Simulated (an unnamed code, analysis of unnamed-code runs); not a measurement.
# Migration in Li2O (Fm-3m): V_Li hop (2.3 Å), charge −1, part 3 of 4

Wanted: path and barrier of a jump of Li in Li2O (Fm-3m) at charge −1. The case: V_Li hop (2.3 Å), in a cell of 81 host atoms with 1 Li taken out.

unnamed code; plane-wave PAW DFT, PBEsol; nudged elastic band between two relaxed defect structures at fixed charge in a uniform background; PAW set soft_1.

So far: Starting point; Relaxation of the start point, charge −1; Relaxation of the end point, charge −1.

### Step 4. Nudged elastic band, charge −1

5 movable images are laid between the ends on a pair-potential path, which keeps atoms from colliding in the first guess. Each image feels the true force across the path and a spring force along it. The highest image is set to climb to the top of the path.

This step: plane-wave PAW DFT, PBEsol; nudged elastic band between two relaxed defect structures at fixed charge in a uniform background; PAW set soft_1.

The input, qm1.neb/input.yaml:

```yaml
crystal:
  lattice:
    - [0.0, 6.86718926, 6.86718926]
    - [6.86718926, 0.0, 6.86718926]
    - [6.86718926, 6.86718926, 0.0]
  atoms:
    - { symbol: Li, position: [0.2467553, 0.25119108, 0.2505913] }
    - { symbol: Li, position: [0.08218557, 0.08420401, 0.08417371] }
    - { symbol: O, position: [0.000678, -0.00015215, -0.0003842] }
    - { symbol: Li, position: [0.25155051, 0.24733796, 0.58526443] }
    - { symbol: Li, position: [0.08392383, 0.08080887, 0.41772976] }
    - { symbol: O, position: [0.00034955, 0.00069114, 0.33411171] }
    - { symbol: Li, position: [0.25131841, 0.24737387, 0.91527842] }
    - { symbol: Li, position: [0.08209864, 0.0842948, 0.7495385] }
    - { symbol: O, position: [0.00028847, 0.00064049, 0.66470262] }
    - { symbol: Li, position: [0.2515126, 0.58581959, 0.24695225] }
    - { symbol: Li, position: [0.08397949, 0.41791451, 0.08049998] }
    - { symbol: O, position: [0.00038568, 0.33442724, 0.0002954] }
    - { symbol: Li, position: [0.08399057, 0.41788905, 0.41775784] }
    - { symbol: O, position: [-0.00045274, 0.33363907, 0.33328319] }
    - { symbol: Li, position: [0.25154491, 0.58578101, 0.91494404] }
    - { symbol: Li, position: [0.10028331, 0.43413918, 0.73283887] }
    - { symbol: O, position: [0.00036002, 0.33439123, 0.66469358] }
    - { symbol: Li, position: [0.25131093, 0.9157575, 0.24696638] }
    - { symbol: Li, position: [0.08213281, 0.74954108, 0.0842491] }
    - { symbol: O, position: [0.0003292, 0.66501412, 0.00024406] }
    - { symbol: Li, position: [0.25156787, 0.91554328, 0.58518572] }
    - { symbol: Li, position: [0.10032206, 0.73292696, 0.43415509] }
    - { symbol: O, position: [0.00035113, 0.66496688, 0.33409383] }
    - { symbol: Li, position: [0.24788727, 0.91737438, 0.91692944] }
    - { symbol: Li, position: [0.09965182, 0.73338414, 0.73322777] }
    - { symbol: O, position: [-0.01582024, 0.67198838, 0.67172516] }
    - { symbol: Li, position: [0.57718626, 0.25592957, 0.25540806] }
    - { symbol: Li, position: [0.41579324, 0.0842287, 0.08417215] }
    - { symbol: O, position: [0.33321972, -0.00016378, -0.00041385] }
    - { symbol: Li, position: [0.58158532, 0.24735991, 0.58504393] }
    - { symbol: Li, position: [0.41570952, 0.08432797, 0.4159183] }
    - { symbol: O, position: [0.33093301, 0.00069849, 0.3340237] }
    - { symbol: Li, position: [0.57717491, 0.25584019, 0.91091617] }
    - { symbol: Li, position: [0.41760291, 0.07971543, 0.75142639] }
    - { symbol: O, position: [0.33321472, -0.00016736, 0.66695887] }
    - { symbol: Li, position: [0.58148017, 0.58559029, 0.24698375] }
    - { symbol: Li, position: [0.415687, 0.41605117, 0.08423388] }
    - { symbol: O, position: [0.33098485, 0.33437808, 0.0002269] }
    - { symbol: Li, position: [0.58127873, 0.58582015, 0.58517854] }
    - { symbol: Li, position: [0.39910724, 0.43407798, 0.4340577] }
    - { symbol: O, position: [0.33094781, 0.33441522, 0.33412358] }
    - { symbol: Li, position: [0.58321872, 0.58209259, 0.91691605] }
    - { symbol: Li, position: [0.39953997, 0.43344948, 0.73331118] }
    - { symbol: O, position: [0.33799947, 0.31811, 0.67174893] }
    - { symbol: Li, position: [0.57714806, 0.91127292, 0.25544637] }
    - { symbol: Li, position: [0.4175939, 0.75147173, 0.07967907] }
    - { symbol: O, position: [0.3332007, 0.66725614, -0.00043637] }
    - { symbol: Li, position: [0.58324463, 0.91737441, 0.58155595] }
    - { symbol: Li, position: [0.39929939, 0.73327545, 0.43357182] }
    - { symbol: O, position: [0.33794866, 0.67197073, 0.31797391] }
    - { symbol: Li, position: [0.58324997, 0.9174084, 0.91698088] }
    - { symbol: Li, position: [0.41756166, 0.75143498, 0.75138551] }
    - { symbol: O, position: [0.33789257, 0.67191498, 0.67166057] }
    - { symbol: Li, position: [0.91691864, 0.25117166, 0.25065718] }
    - { symbol: Li, position: [0.74965437, 0.08362414, 0.0834601] }
    - { symbol: O, position: [0.66579421, -0.00019368, -0.00044002] }
    - { symbol: Li, position: [0.91690261, 0.25113582, 0.58046966] }
    - { symbol: Li, position: [0.75034254, 0.08418478, 0.41599318] }
    - { symbol: O, position: [0.66585779, -0.00014635, 0.33443577] }
    - { symbol: Li, position: [0.92170904, 0.25587912, 0.9109092] }
    - { symbol: Li, position: [0.75032628, 0.08420475, 0.74965154] }
    - { symbol: O, position: [0.66581895, -0.00016858, 0.66698522] }
    - { symbol: Li, position: [0.91697388, 0.58091427, 0.25060831] }
    - { symbol: Li, position: [0.75034701, 0.41609844, 0.08413897] }
    - { symbol: O, position: [0.66583466, 0.33471578, -0.00038645] }
    - { symbol: Li, position: [0.91324043, 0.58577088, 0.58521127] }
    - { symbol: Li, position: [0.74674879, 0.41788978, 0.41776712] }
    - { symbol: O, position: [0.66652887, 0.33443368, 0.33415384] }
    - { symbol: Li, position: [0.91326435, 0.58555649, 0.9151827] }
    - { symbol: Li, position: [0.75040193, 0.4160262, 0.7495124] }
    - { symbol: O, position: [0.66648998, 0.33436511, 0.66473753] }
    - { symbol: Li, position: [0.9217677, 0.91128226, 0.25546243] }
    - { symbol: Li, position: [0.75034825, 0.74963973, 0.08417403] }
    - { symbol: O, position: [0.66581187, 0.6672655, -0.00042393] }
    - { symbol: Li, position: [0.91324247, 0.91575696, 0.58499787] }
    - { symbol: Li, position: [0.75047654, 0.74949358, 0.41594354] }
    - { symbol: O, position: [0.66658175, 0.6649948, 0.33404785] }
    - { symbol: Li, position: [0.92170102, 0.91127989, 0.9108931] }
    - { symbol: Li, position: [0.74585208, 0.75147734, 0.75141758] }
    - { symbol: O, position: [0.66581142, 0.66725191, 0.66694616] }
total_charge: -1
basis:
  ecutwfc: 420
  xc_grid: 2
hamiltonian:
  xc: pbesol
  pseudopotentials: { kind: paw, paw: { folder: soft_1 }, xc_functional: pbe }
kpoints:
  mp_grid: { grid: [1, 1, 1], shift: [0.25, 0.25, 0.25] }
scf:
  occupations: { method: fixed }
  max_iter: 120
output:
  forces: true
neb:
  images: 5
  f_tol: 0.04
  climbing: true
  initial_path: idpp
  max_iterations: 45
  order_check: false
  final_atoms:
    - { symbol: Li, position: [0.25001278, 0.24972666, 0.24940496] }
    - { symbol: Li, position: [0.0853994, 0.08310058, 0.08277928] }
[... 12 atom lines left out ...]
    - { symbol: Li, position: [0.23191572, 0.60102066, 0.89945424] }
    - { symbol: Li, position: [0.08061116, 0.41868894, 0.7481287] }
[... 3 atom lines left out ...]
    - { symbol: O, position: [-0.00576944, 0.66207772, 0.01549912] }
    - { symbol: Li, position: [0.23191225, 0.89978055, 0.60069792] }
    - { symbol: Li, position: [0.0806159, 0.74845809, 0.41836299] }
[... 2 atom lines left out ...]
    - { symbol: Li, position: [0.23252741, 0.60059816, 0.60027662] }
    - { symbol: O, position: [-0.00571879, 0.66214734, 0.66182059] }
[... 16 atom lines left out ...]
    - { symbol: Li, position: [0.41890291, 0.41848013, 0.74836687] }
[... 5 atom lines left out ...]
    - { symbol: Li, position: [0.41890515, 0.7486907, 0.41815562] }
[... 3 atom lines left out ...]
    - { symbol: O, position: [0.34795324, 0.66208922, 0.66176117] }
[... 15 atom lines left out ...]
    - { symbol: Li, position: [0.93271194, 0.6005653, 0.90010261] }
[... 5 atom lines left out ...]
    - { symbol: Li, position: [0.93270672, 0.90042645, 0.60024071] }
[... 4 atom lines left out ...]
    - { symbol: O, position: [0.666363, 0.66683226, 0.66650967] }
```

The run is started by

```sh
dft run input.yaml --threads 4 --pin off --max-ram 8478MiB --backend cpu --events-out ev --progress --plain --runs-dir out
```

Numbers of over 12 decimals in the logs are rounded to 6 here.

What it wrote:

```text
[...]
Warning: neb: disabling space-group detection — the band's intermediate images generally break the endpoint symmetry, so the full k-mesh is solved, and no spatial operation symmetrises the density, except that a semilocal band can use its path's symmetry [...]
[...]
parallel-image band execution: 4 concurrent image workers
NEB image 0
Crystal: 80 atoms, lattice volume = 647.690 Å³
Basis set: ecut = 420 eV, 12627 PW (Γ), exchange–correlation on 144×144×144 points (8 copies of the dense FFT grid, shifted against one another)
Bands: 241, of which v1, the nominal top of the filled ones, is band 161 counted from 1 (160 counted from 0)
Symmetry: 1 space group operations
k-points: 1
[...]
SCF iter   1: F=—  HF=-25976.008641 eV  |F-HF|=—  |Δ(HF+E_count)|=         —  Δρ=4.96e-2  dr2=1.04e1  ethr=3.10e-3  ⟨swp⟩=4.0  Hψ=792  notcnv=0  defer=75
[...]
SCF iter  10: F=-25977.132948 eV  HF=-25977.132948 eV  |F-HF|=4.73e-11  |Δ(HF+E_count)|=   9.96e-8  Δρ=9.37e-7  dr2=5.92e-9  ethr=3.11e-11  ⟨swp⟩=3.0  Hψ=567  notcnv=0
SCF 1 converged in 10 iterations: F = -25977.132948 eV  dr2 = 5.92e-9
[...]
NSCF: frozen V_eff on 1 k-points
NEB image 6
SCF iter   1: F=—  HF=-25976.008417 eV  |F-HF|=—  |Δ(HF+E_count)|=         —  Δρ=4.96e-2  dr2=1.04e1  ethr=3.10e-3  ⟨swp⟩=4.0  Hψ=792  notcnv=0  defer=75
[...]
SCF iter  10: F=-25977.133203 eV  HF=-25977.133203 eV  |F-HF|=1.06e-10  |Δ(HF+E_count)|=   1.01e-7  Δρ=9.32e-7  dr2=5.89e-9  ethr=3.11e-11  ⟨swp⟩=3.0  Hψ=567  notcnv=0
SCF 2 converged in 10 iterations: F = -25977.133203 eV  dr2 = 5.89e-9
[...]
NEB end point (image 0): max|allowed force component| = 8.438e-3 eV/Å (the criterion of neb.relax_end_points is 1.000e-2)
NEB end point (image 6): max|allowed force component| = 1.505e-3 eV/Å (the criterion of neb.relax_end_points is 1.000e-2)
NEB image 1
SCF iter   1: F=—  HF=-25975.899232 eV  |F-HF|=—  |Δ(HF+E_count)|=         —  Δρ=4.96e-2  dr2=1.05e1  ethr=3.10e-3  ⟨swp⟩=4.0  Hψ=791  notcnv=0  defer=76
[...]
SCF iter  10: F=-25977.015117 eV  HF=-25977.015117 eV  |F-HF|=6.96e-9  |Δ(HF+E_count)|=   1.10e-7  Δρ=1.59e-6  dr2=1.42e-8  ethr=3.11e-11  ⟨swp⟩=3.0  Hψ=567  notcnv=0
SCF 3 converged in 10 iterations: F = -25977.015117 eV  dr2 = 1.42e-8
NEB image 2
[...]
SCF iter   1: F=—  HF=-25975.734007 eV  |F-HF|=—  |Δ(HF+E_count)|=         —  Δρ=4.96e-2  dr2=1.05e1  ethr=3.10e-3  ⟨swp⟩=4.0  Hψ=791  notcnv=0  defer=76
[...]
SCF iter  10: F=-25976.827925 eV  HF=-25976.827925 eV  |F-HF|=1.22e-8  |Δ(HF+E_count)|=   1.10e-7  Δρ=1.95e-6  dr2=2.08e-8  ethr=3.11e-11  ⟨swp⟩=3.0  Hψ=567  notcnv=0
SCF 4 converged in 10 iterations: F = -25976.827925 eV  dr2 = 2.08e-8
NEB image 3
SCF iter   1: F=—  HF=-25975.661111 eV  |F-HF|=—  |Δ(HF+E_count)|=         —  Δρ=4.97e-2  dr2=1.05e1  ethr=3.10e-3  ⟨swp⟩=4.0  Hψ=791  notcnv=0  defer=76
[...]
SCF iter  10: F=-25976.744958 eV  HF=-25976.744958 eV  |F-HF|=9.04e-9  |Δ(HF+E_count)|=   1.03e-7  Δρ=1.76e-6  dr2=1.72e-8  ethr=3.11e-11  ⟨swp⟩=3.0  Hψ=567  notcnv=0
SCF 5 converged in 10 iterations: F = -25976.744958 eV  dr2 = 1.72e-8
NEB image 4
SCF iter   1: F=—  HF=-25975.738466 eV  |F-HF|=—  |Δ(HF+E_count)|=         —  Δρ=4.96e-2  dr2=1.05e1  ethr=3.10e-3  ⟨swp⟩=4.0  Hψ=735  notcnv=0  defer=76
[...]
SCF iter  10: F=-25976.828280 eV  HF=-25976.828280 eV  |F-HF|=1.24e-8  |Δ(HF+E_count)|=   1.14e-7  Δρ=1.98e-6  dr2=2.12e-8  ethr=3.11e-11  ⟨swp⟩=3.0  Hψ=567  notcnv=0
SCF 6 converged in 10 iterations: F = -25976.828280 eV  dr2 = 2.12e-8
NEB image 5
SCF iter   1: F=—  HF=-25975.901657 eV  |F-HF|=—  |Δ(HF+E_count)|=         —  Δρ=4.96e-2  dr2=1.05e1  ethr=3.10e-3  ⟨swp⟩=4.0  Hψ=759  notcnv=0  defer=75
[...]
SCF iter  10: F=-25977.015345 eV  HF=-25977.015345 eV  |F-HF|=7.22e-9  |Δ(HF+E_count)|=   1.11e-7  Δρ=1.62e-6  dr2=1.46e-8  ethr=3.11e-11  ⟨swp⟩=3.0  Hψ=567  notcnv=0
SCF 7 converged in 10 iterations: F = -25977.015345 eV  dr2 = 1.46e-8
NEB iter   1: max|band force component| = 8.915e-1 eV/Å  barrier→ = 0.3880 eV  barrier← = 0.3882 eV  Δτ_max = 0.0593 Å  (70 SCF iters)
NEB image 1
[...]
iter 1 solved again at ethr=1.44e-6 eV; its pass at ethr=3.10e-3 eV (dr2=4.65e-3 eV) is discarded
[...]
SCF iter   7: F=-25977.047340 eV  HF=-25977.047340 eV  |F-HF|=3.30e-9  |Δ(HF+E_count)|=   4.95e-8  Δρ=1.13e-6  dr2=6.39e-9  ethr=3.11e-11  ⟨swp⟩=3.0  Hψ=564  notcnv=0
SCF 8 converged in 7 iterations: F = -25977.047340 eV  dr2 = 6.39e-9
NEB image 2
[...]
SCF iter   7: F=-25976.899246 eV  HF=-25976.899246 eV  |F-HF|=5.06e-9  |Δ(HF+E_count)|=   1.52e-7  Δρ=1.76e-6  dr2=1.58e-8  ethr=3.11e-11  ⟨swp⟩=3.0  Hψ=567  notcnv=0
SCF 9 converged in 7 iterations: F = -25976.899246 eV  dr2 = 1.58e-8
NEB image 3
[...]
SCF iter   7: F=-25976.829787 eV  HF=-25976.829787 eV  |F-HF|=4.34e-9  |Δ(HF+E_count)|=   1.97e-7  Δρ=1.96e-6  dr2=1.98e-8  ethr=3.11e-11  ⟨swp⟩=3.0  Hψ=567  notcnv=0
SCF 10 converged in 7 iterations: F = -25976.829787 eV  dr2 = 1.98e-8
NEB image 4
[...]
SCF iter   7: F=-25976.899372 eV  HF=-25976.899372 eV  |F-HF|=5.29e-9  |Δ(HF+E_count)|=   1.52e-7  Δρ=1.74e-6  dr2=1.57e-8  ethr=3.11e-11  ⟨swp⟩=3.0  Hψ=567  notcnv=0
SCF 11 converged in 7 iterations: F = -25976.899372 eV  dr2 = 1.57e-8
NEB image 5
[...]
SCF iter   7: F=-25977.047427 eV  HF=-25977.047427 eV  |F-HF|=3.35e-9  |Δ(HF+E_count)|=   4.93e-8  Δρ=1.13e-6  dr2=6.31e-9  ethr=3.11e-11  ⟨swp⟩=3.0  Hψ=564  notcnv=0
SCF 12 converged in 7 iterations: F = -25977.047427 eV  dr2 = 6.31e-9
NEB iter   2: max|band force component| = 5.038e-1 eV/Å  barrier→ = 0.3032 eV  barrier← = 0.3034 eV  Δτ_max = 0.0809 Å  (35 SCF iters)
NEB image 1
[...]
SCF iter   7: F=-25977.062610 eV  HF=-25977.062609 eV  |F-HF|=2.67e-9  |Δ(HF+E_count)|=   8.94e-8  Δρ=1.06e-6  dr2=5.89e-9  ethr=3.11e-11  ⟨swp⟩=3.0  Hψ=553  notcnv=0
SCF 13 converged in 7 iterations: F = -25977.062610 eV  dr2 = 5.89e-9
NEB image 2
[...]
SCF iter   7: F=-25976.933530 eV  HF=-25976.933530 eV  |F-HF|=3.07e-9  |Δ(HF+E_count)|=   2.62e-7  Δρ=1.72e-6  dr2=1.55e-8  ethr=3.11e-11  ⟨swp⟩=3.0  Hψ=567  notcnv=0
SCF 14 converged in 7 iterations: F = -25976.933530 eV  dr2 = 1.55e-8
NEB image 3
[...]
NEB image 1
[...]
NEB image 2
[...]
NEB image 4
[...]
NEB image 5
[...]
NEB image 3
[...]
the band table was solved once a step of the walk had ended and its energy, with any forces and stress, was formed, with the checks that follow a solve (1172 applications of the Hamiltonian). They found nothing against the state; [...]
NEB iter   6: max|band force component| = 2.244e-2 eV/Å  barrier→ = 0.2531 eV  barrier← = 0.2533 eV  CI = image 3  Δτ_max = 0.0000 Å  (29 SCF iters)
SCF converged after 5 iterations
Free energy (F): -25976.879874 eV
[...]
Internal energy: -25976.879874 eV  (E = F + TS)
E sigma→0 (E₀):  -25976.879874 eV
Fermi energy:    2.863712 eV
[...]
--- Forces (eV/Å), atoms counted from 1 ---
  atom   1  Li     0.00125016     0.00032719     0.00250134
  atom   2  Li    -0.00092078    -0.00241946    -0.00033607
  [... 12 atoms left out ...]
  atom  15  Li    -0.00007329     0.00438871    -0.00137142
  atom  16  Li     0.00132397    -0.00029743    -0.00368152
  [... 4 atoms left out ...]
  atom  21  Li    -0.00088744    -0.00315096    -0.00451268
  atom  22  Li     0.00207729     0.00467123     0.00104730
  [... 2 atoms left out ...]
  atom  25  Li    -0.00002206    -0.00413229    -0.00826321
  atom  26  O     -0.00017024     0.00090975     0.00904491
  [... 16 atoms left out ...]
  atom  43  Li    -0.00019217     0.00480794    -0.00131800
  [... 5 atoms left out ...]
  atom  49  Li     0.00067714    -0.00269596    -0.00474006
  [... 3 atoms left out ...]
  atom  53  O      0.00021233    -0.00358647     0.00528650
  [... 15 atoms left out ...]
  atom  69  Li    -0.00098565    -0.00060320    -0.00337517
  [... 11 atoms left out ...]
  max |Σ_I F_I| component: 1.68e-5 eV/Å
--- Band table (eV) ---
[...]
this run last wrote the band of iteration 6 to <dir>; this run last wrote the band within `neb.f_tol` of iteration 4 to <dir>
--- NEB band (7 images, 6 band iterations, 205 SCF iterations) ---
  forward barrier  = 0.253074 eV
  backward barrier = 0.253329 eV
  climbing image's point = of an order that was not read
  energies are F+E_penalty+E_count in eV, relative to image 0
  image     s (Å)  Δ vs image 0  max|band force component| (eV/Å)
      0    0.0000      0.000000                                 —
      1    0.3479      0.067083                          1.474e-2
      2    0.6959      0.192815                          2.244e-2
  *   3    1.0438      0.253074                          1.104e-2
      4    1.3915      0.192843                          2.240e-2
      5    1.7393      0.067157                          1.458e-2
      6    2.0871     -0.000255                                 —
  climbing-image geometry (image 3):
  cell:  # Å, volume = 647.6898 Å³
    - [0.0, 6.86718926, 6.86718926]
    - [6.86718926, 0.0, 6.86718926]
    - [6.86718926, 6.86718926, 0.0]
  atoms:
    - { symbol: Li, position: [0.247976, 0.250430, 0.250256] }
    - { symbol: Li, position: [0.084189, 0.083516, 0.083358] }
    - { symbol: O, position: [0.001551, -0.000581, -0.000879] }
    - { symbol: Li, position: [0.252530, 0.247097, 0.584195] }
    - { symbol: Li, position: [0.082750, 0.083302, 0.417764] }
    - { symbol: O, position: [9.725948907384266e-5, -0.000133, 0.333958] }
    - { symbol: Li, position: [0.249480, 0.250565, 0.915844] }
    - { symbol: Li, position: [0.079494, 0.086736, 0.749547] }
    - { symbol: O, position: [-0.002123, 0.010368, 0.659909] }
    - { symbol: Li, position: [0.252686, 0.584233, 0.247017] }
    - { symbol: Li, position: [0.082703, 0.417930, 0.083206] }
    - { symbol: O, position: [0.000159, 0.334243, -0.000409] }
    - { symbol: Li, position: [0.084590, 0.417331, 0.417110] }
    - { symbol: O, position: [-0.000594, 0.333684, 0.333499] }
    - { symbol: Li, position: [0.242915, 0.593797, 0.910790] }
    - { symbol: Li, position: [0.089247, 0.422963, 0.739997] }
    - { symbol: O, position: [-0.000535, 0.334242, 0.665916] }
    - { symbol: Li, position: [0.249448, 0.916005, 0.250475] }
    - { symbol: Li, position: [0.079651, 0.749584, 0.086655] }
    - { symbol: O, position: [-0.002314, 0.660171, 0.010488] }
    - { symbol: Li, position: [0.243478, 0.911465, 0.593205] }
    - { symbol: Li, position: [0.088706, 0.740576, 0.422301] }
    - { symbol: O, position: [-0.000581, 0.666121, 0.334013] }
    - { symbol: Li, position: [0.247576, 0.916669, 0.916453] }
    - { symbol: Li, position: [0.166133, 0.668168, 0.665603] }
    - { symbol: O, position: [-0.016554, 0.666991, 0.666660] }
    - { symbol: Li, position: [0.578161, 0.255079, 0.254271] }
    - { symbol: Li, position: [0.415413, 0.083465, 0.083287] }
    - { symbol: O, position: [0.332763, 0.000275, 8.958037531572871e-5] }
    - { symbol: Li, position: [0.581768, 0.247217, 0.584048] }
    - { symbol: Li, position: [0.413981, 0.082226, 0.417864] }
    - { symbol: O, position: [0.332069, -0.000124, 0.333846] }
    - { symbol: Li, position: [0.579579, 0.252152, 0.915278] }
    - { symbol: Li, position: [0.415976, 0.081160, 0.753368] }
    - { symbol: O, position: [0.332773, -0.000209, 0.667657] }
    - { symbol: Li, position: [0.581641, 0.584079, 0.247151] }
    - { symbol: Li, position: [0.413601, 0.418395, 0.081675] }
    - { symbol: O, position: [0.331989, 0.334153, -0.000439] }
    - { symbol: Li, position: [0.586294, 0.583732, 0.583657] }
    - { symbol: Li, position: [0.396889, 0.436289, 0.436222] }
    - { symbol: O, position: [0.330597, 0.334686, 0.334373] }
    - { symbol: Li, position: [0.582459, 0.582214, 0.918326] }
    - { symbol: Li, position: [0.414070, 0.422683, 0.740385] }
    - { symbol: O, position: [0.334430, 0.323286, 0.673604] }
    - { symbol: Li, position: [0.579966, 0.915813, 0.251627] }
    - { symbol: Li, position: [0.415894, 0.753690, 0.081013] }
    - { symbol: O, position: [0.332719, 0.667877, -0.000435] }
    - { symbol: Li, position: [0.582509, 0.918376, 0.582073] }
    - { symbol: Li, position: [0.414708, 0.740999, 0.421996] }
    - { symbol: O, position: [0.334233, 0.673865, 0.323408] }
    - { symbol: Li, position: [0.584857, 0.916640, 0.916417] }
    - { symbol: Li, position: [0.420345, 0.750176, 0.750096] }
    - { symbol: O, position: [0.348718, 0.667115, 0.666778] }
    - { symbol: Li, position: [0.916766, 0.250458, 0.250321] }
    - { symbol: Li, position: [0.754015, 0.079503, 0.078692] }
    - { symbol: O, position: [0.665893, -0.000674, -0.000994] }
    - { symbol: Li, position: [0.916295, 0.252759, 0.580084] }
    - { symbol: Li, position: [0.752202, 0.082147, 0.417967] }
    - { symbol: O, position: [0.666108, -2.3464803005079915e-6, 0.333775] }
    - { symbol: Li, position: [0.918556, 0.252080, 0.915400] }
    - { symbol: Li, position: [0.750527, 0.086650, 0.749673] }
    - { symbol: O, position: [0.665761, -0.000242, 0.667644] }
    - { symbol: Li, position: [0.916216, 0.580403, 0.252614] }
    - { symbol: Li, position: [0.752580, 0.418479, 0.081632] }
    - { symbol: O, position: [0.666104, 0.334175, -0.000403] }
    - { symbol: Li, position: [0.911818, 0.583681, 0.583616] }
    - { symbol: Li, position: [0.747326, 0.417357, 0.417116] }
    - { symbol: O, position: [0.666314, 0.334729, 0.334431] }
    - { symbol: Li, position: [0.918086, 0.593350, 0.911127] }
    - { symbol: Li, position: [0.749697, 0.415449, 0.751557] }
    - { symbol: O, position: [0.666414, 0.334208, 0.665904] }
    - { symbol: Li, position: [0.918193, 0.915903, 0.251556] }
    - { symbol: Li, position: [0.750396, 0.749734, 0.086571] }
    - { symbol: O, position: [0.665828, 0.667847, -0.000468] }
    - { symbol: Li, position: [0.917485, 0.911769, 0.592784] }
    - { symbol: Li, position: [0.749663, 0.751708, 0.415390] }
    - { symbol: O, position: [0.666472, 0.666124, 0.333983] }
    - { symbol: Li, position: [0.935286, 0.897553, 0.897485] }
    - { symbol: Li, position: [0.745896, 0.750110, 0.750023] }
    - { symbol: O, position: [0.666105, 0.666933, 0.666839] }
```

It took 4.9 min on 4 threads of Arm Neoverse V1, shared host; peak memory 3.7 GiB; 14 min of CPU time.

Reading the cycles: dr2 is the Hartree energy of the density residual (eV), the measure of convergence; HF is the Harris–Foulkes estimate of the energy, which meets the free energy F at convergence.

(Continued in part 4 of 4.)

[Logs are printed without paths, hosts, clocks, repeated set-up lines and the standing remarks that a program may print on its own settings, such as how far it seeks lower states.]

[Hosts, paths, dates, database ids (printed as entryN), source tags and the programs' standing remarks are cut or masked in the printed files.]
